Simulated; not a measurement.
# MgH2 (P4_2/mnm): V_H, q = 0, part 2 of 2

Aim: the structure, spin and electronic states of V_H in MgH2 (P4_2/mnm) with charge 0. The model is a cell of 72 host atoms with 1 H taken out.

Plane-wave PAW DFT, PBE; relaxation and single points of a defect supercell.

So far: The structure; Relaxation, PBE.

## 2. Relaxation, PBE (continued)

Level of this step: plane-wave PAW DFT, PBE; relaxation of all atoms of a supercell; PAW set soft_1.

The steps of the relaxation:

| step | energy less that of the first step (eV) | largest force component (eV/Å) |
| --- | --- | --- |
| 1 | 0.0000 | 0.5080 |
| 2 | -0.0995 | 0.4805 |
| 3 | -0.3976 | 0.0208 |
| 4 | -0.3976 | 0.0211 |
| 5 | -0.3986 | 0.0025 |

The atoms that moved most (Å, from the sites as typed, ahead of the random displacement, the mean shift of all atoms taken out):

| atom | dx | dy | dz | length |
| --- | --- | --- | --- | --- |
| H47 | -0.015 | 0.015 | 0.000 | 0.021 |
| Mg67 | 0.004 | -0.004 | 0.016 | 0.017 |
| Mg61 | 0.004 | -0.004 | -0.016 | 0.017 |
| H12 | -0.016 | -0.005 | 0.000 | 0.017 |
| H65 | 0.005 | 0.016 | 0.000 | 0.016 |
| H9 | -0.010 | 0.007 | -0.004 | 0.013 |
| Mg60 | -0.013 | 0.000 | 0.000 | 0.013 |
| Mg7 | 0.000 | 0.013 | 0.000 | 0.013 |

The largest force component ends at 0.0025 eV/Å, within the tolerance of 0.02 eV/Å. The energy fell by 0.40 eV, counted from the randomly displaced start.

The atoms nearest to the centre after the run:

| atom | distance (Å) |
| --- | --- |
| Mg25 | 1.949 |
| Mg61 | 1.970 |
| Mg67 | 1.973 |
| H47 | 2.475 |
| H28 | 2.747 |
| H34 | 2.749 |
| H27 | 2.751 |
| H9 | 2.752 |
| H32 | 2.752 |
| H15 | 2.754 |
| H64 | 2.757 |
| H70 | 2.759 |

## 3. Single point on the relaxed structure

The input, q0_M1.x2r6auto/input.yaml:

```yaml
crystal:
  checkpoint: "../q0_M1.relax.run"
  host: checkpoint
basis:
  ecutwfc: 420
  xc_grid: 2
  ecutrho_ratio: 6
  precision: auto
hamiltonian:
  xc: pbe
  pseudopotentials: { kind: paw, paw: { folder: soft_1 } }
kpoints:
  mp_grid: { grid: [1, 1, 1] }
magnetization:
  spin_polarized: true
  initial_magnetization: 1
  spin_locking: { lock_magnetization: hard }
scf:
  occupations: { method: fixed }
  max_iter: 100
output:
  forces: true
  charged_corrections:
    epsilon: [4.15, 4.15, 4.2]
    static_epsilon: [11.83, 11.83, 8.63]
    defect_position: [0.402171, 0.597829, 0.5]
  eigenvalues: true
checkpoint:
  write: "../q0_M1.x2r6auto.run"
  compress: false
  write_wavefunctions: false
  write_every: 100000
```

Launch:

```console
> dft run input.yaml --threads 4 --pin off --max-ram 17899MiB --backend cpu --events-out ev --progress --plain --runs-dir out
```

Numbers of over 12 decimals in the logs are rounded to 6 here.

What it wrote:

```text
[...]
crystal.checkpoint: the structure is that of <dir>, a `relax` run, at its step 5: its result, under pbe at a charge of 0 e; 71 atoms read, 0 with a starting moment; no density is read with it (checkpoint.read); crystal.structure_sha256 for this input is
[...]
Crystal: 71 atoms, lattice volume = 737.477 Å³
Basis set: ecut = 420 eV, 14371 PW (Γ), exchange–correlation on 150×150×150 points (8 copies of the dense FFT grid, shifted against one another)
Bands: 215, of which v1, the nominal top of the filled ones, is band 144 counted from 1 (143 counted from 0)
Symmetry: 1 space group operations
[...]
k-points: 1
[...]
Starting moments: Σ|m| = 1 μB on 71 of 71 sites
[...]
SCF iter   1: F=—  HF=-46943.457090 eV  |F-HF|=—  |Δ(HF+E_count)|=         —  Δρ=4.21e-2 (↑4.19e-2 ↓4.21e-2)  dr2=4.62e1  dr2_m=4.91e-2  M=1.000 μB ∫|m|=1.029 μB  β_m=0.30  ethr=3.10e-3  ⟨swp⟩=5.0  Hψ=1358  notcnv=0  defer=138
[...]
SCF iter   8: F=-46927.936691 eV  HF=-46927.936691 eV  |F-HF|=1.18e-9  |Δ(HF+E_count)|=   6.01e-7  Δρ=7.59e-7 (↑7.40e-7 ↓7.59e-7)  dr2=1.35e-8  dr2_m=9.77e-11  M=1.000 μB ∫|m|=1.071 μB  ethr=3.48e-11  ⟨swp⟩=23.5  Hψ=3430  notcnv=0
SCF 1 converged in 8 iterations: F = -46927.936691 eV  dr2 = 1.35e-8
[...]
SCF converged after 8 iterations
Stability checked in part: among states of this total moment the steps that led to this state did not find it unstable. No probe was made; neither looks for a lower state of another moment (fixed_total_moment; see scf.lower_state_search)
Magnetization: 1.0000 μB (144.0000 up, 143.0000 down)
Absolute magnetization: 1.0658 μB (∫|ρ↑−ρ↓|, with the PAW one-centre terms)
[...]
Per-site moments (μB) at R_I (Å): [(0.000929736, 0.802303), (0.000387631, 0.801324), (0.00205475, 0.804358), [... 68 left out ...]
Free energy (F): -46927.936691 eV
[...]
Internal energy: -46927.936691 eV  (E = F + TS)
E sigma→0 (E₀):  -46927.936691 eV
Fermi energy:    4.107600 (↑ 4.107600, ↓ 1.385663) eV
[...]
--- Forces (eV/Å), atoms counted from 1 ---
  atom   1  Mg    -0.00020515     0.00041524    -0.00010248
  atom   2  Mg     0.00009937     0.00005457    -0.00041861
  [... 6 atoms left out ...]
  atom   9  H      0.00070506    -0.00061071    -0.00007545
  [... 5 atoms left out ...]
  atom  15  H     -0.00008963    -0.00013751     0.00010431
  [... 9 atoms left out ...]
  atom  25  Mg     0.00208599    -0.00254686     0.00008266
  [... 1 atom left out ...]
  atom  27  H      0.00009601     0.00042471    -0.00065637
  atom  28  H     -0.00026641     0.00025356    -0.00057542
  [... 3 atoms left out ...]
  atom  32  H     -0.00001518     0.00086738     0.00068318
  [... 1 atom left out ...]
  atom  34  H     -0.00068810     0.00003979     0.00036781
  [... 12 atoms left out ...]
  atom  47  H     -0.00079884     0.00022414    -0.00040710
  [... 13 atoms left out ...]
  atom  61  Mg    -0.00045809     0.00025630    -0.00049176
  [... 5 atoms left out ...]
  atom  67  Mg    -0.00014132     0.00074190     0.00046119
  [... 4 atoms left out ...]
  max |Σ_I F_I| component: 1.31e-5 eV/Å
--- Band table (eV) ---
[...]
```

Elapsed: 3.3 s, on 4 threads of AMD EPYC 9R45, shared host; peak memory 1.3 GiB.

The largest moments in the atoms' spheres: H47 0.02, Mg61 0.01, Mg67 0.01, Mg25 0.01, H28 0.01, H34 0.01 μB.

## 4. A series in grids and precision

q0_M1.x1r4auto/input.yaml, as its differences from q0_M1.x2r6auto/input.yaml of step 3:

```diff
@@ -5,4 +5,4 @@
   ecutwfc: 420
-  xc_grid: 2
-  ecutrho_ratio: 6
+  xc_grid: 1
+  ecutrho_ratio: 4
   precision: auto
@@ -28,3 +28,3 @@
 checkpoint:
-  write: "../q0_M1.x2r6auto.run"
+  write: "../q0_M1.x1r4auto.run"
   compress: false
```

Single points on the same structure, on AMD EPYC 9R45, shared host:

| setting | threads | energy less the last (eV) | largest force (eV/Å) | SCF cycles | time | peak memory (GiB) |
| --- | --- | --- | --- | --- | --- | --- |
| xc_grid 1 ecutrho_ratio 4 precision auto | 4 | 0.0005 | 0.003 | 8 | 2.7 s | 1.1 |
| xc_grid 2 ecutrho_ratio 4 precision auto | 4 | 0.0007 | 0.003 | 8 | 2.9 s | 1.1 |
| xc_grid 3 ecutrho_ratio 4 precision auto | 4 | 0.0005 | 0.003 | 8 | 3.5 s | 1.3 |
| xc_grid 2 ecutrho_ratio 9 precision auto | 4 | 0.0008 | 0.003 | 8 | 4.1 s | 1.8 |
| xc_grid 2 ecutrho_ratio 4 precision f64 | 4 | 0.0007 | 0.003 | 8 | 3.9 s | 1.0 |
| xc_grid 1 ecutrho_ratio 3 precision auto | 4 | 0.0000 | 0.003 | 8 | 2.7 s | 1.1 |

## 5. What came out

| Property | Result |
| --- | --- |
| charge | 0 |
| total moment | 1.00 μB, locked in the input |
| energy gained in the first finished relaxation of this state as set up | 0.40 eV, from the randomly displaced start |
| largest displacement from the ideal sites | 0.02 Å |
| atoms nearest to the centre | Mg 1.95, Mg 1.97, Mg 1.97, H 2.47, H 2.75, H 2.75, H 2.75, H 2.75, H 2.75, H 2.75, H 2.76, H 2.76 Å |
| largest moment in an atom's sphere | 0.02 μB on H47, 2.5 Å from the centre |

At charge 0 the cell relaxes by 0.40 eV from its start (a figure that depends in part on that start) in its first finished relaxation; after the last one (PBE) atoms stand up to 0.02 Å from the ideal sites. The energy fell by 0.399 eV from the randomly displaced start; against the sites as typed, H47 ends farthest off, by 0.02 Å, once the mean shift is taken out. The character of the states at the filling edge was not obtained, because no run with that analysis finished for this charge. Limits: sampling at the zone centre alone can move energies of charged and open-shell states by tenths of an eV or more in cells of this size; PBE makes the gap too small and tends to spread out bound carriers.

[Logs are printed without paths, hosts, clocks, repeated set-up lines and the standing remarks that a program may print on its own settings, such as how far it seeks lower states.]

[Hosts, paths, dates, database ids (printed as entryN), source tags and the programs' standing remarks are cut or masked in the printed files.]

[A defect's name tells the site on which it was built; relaxed atoms can leave that site.]

[For some hosts the program warned that the k-mesh of the response run may be too coarse for force constants and the static dielectric constant; such warnings are not shown here.]
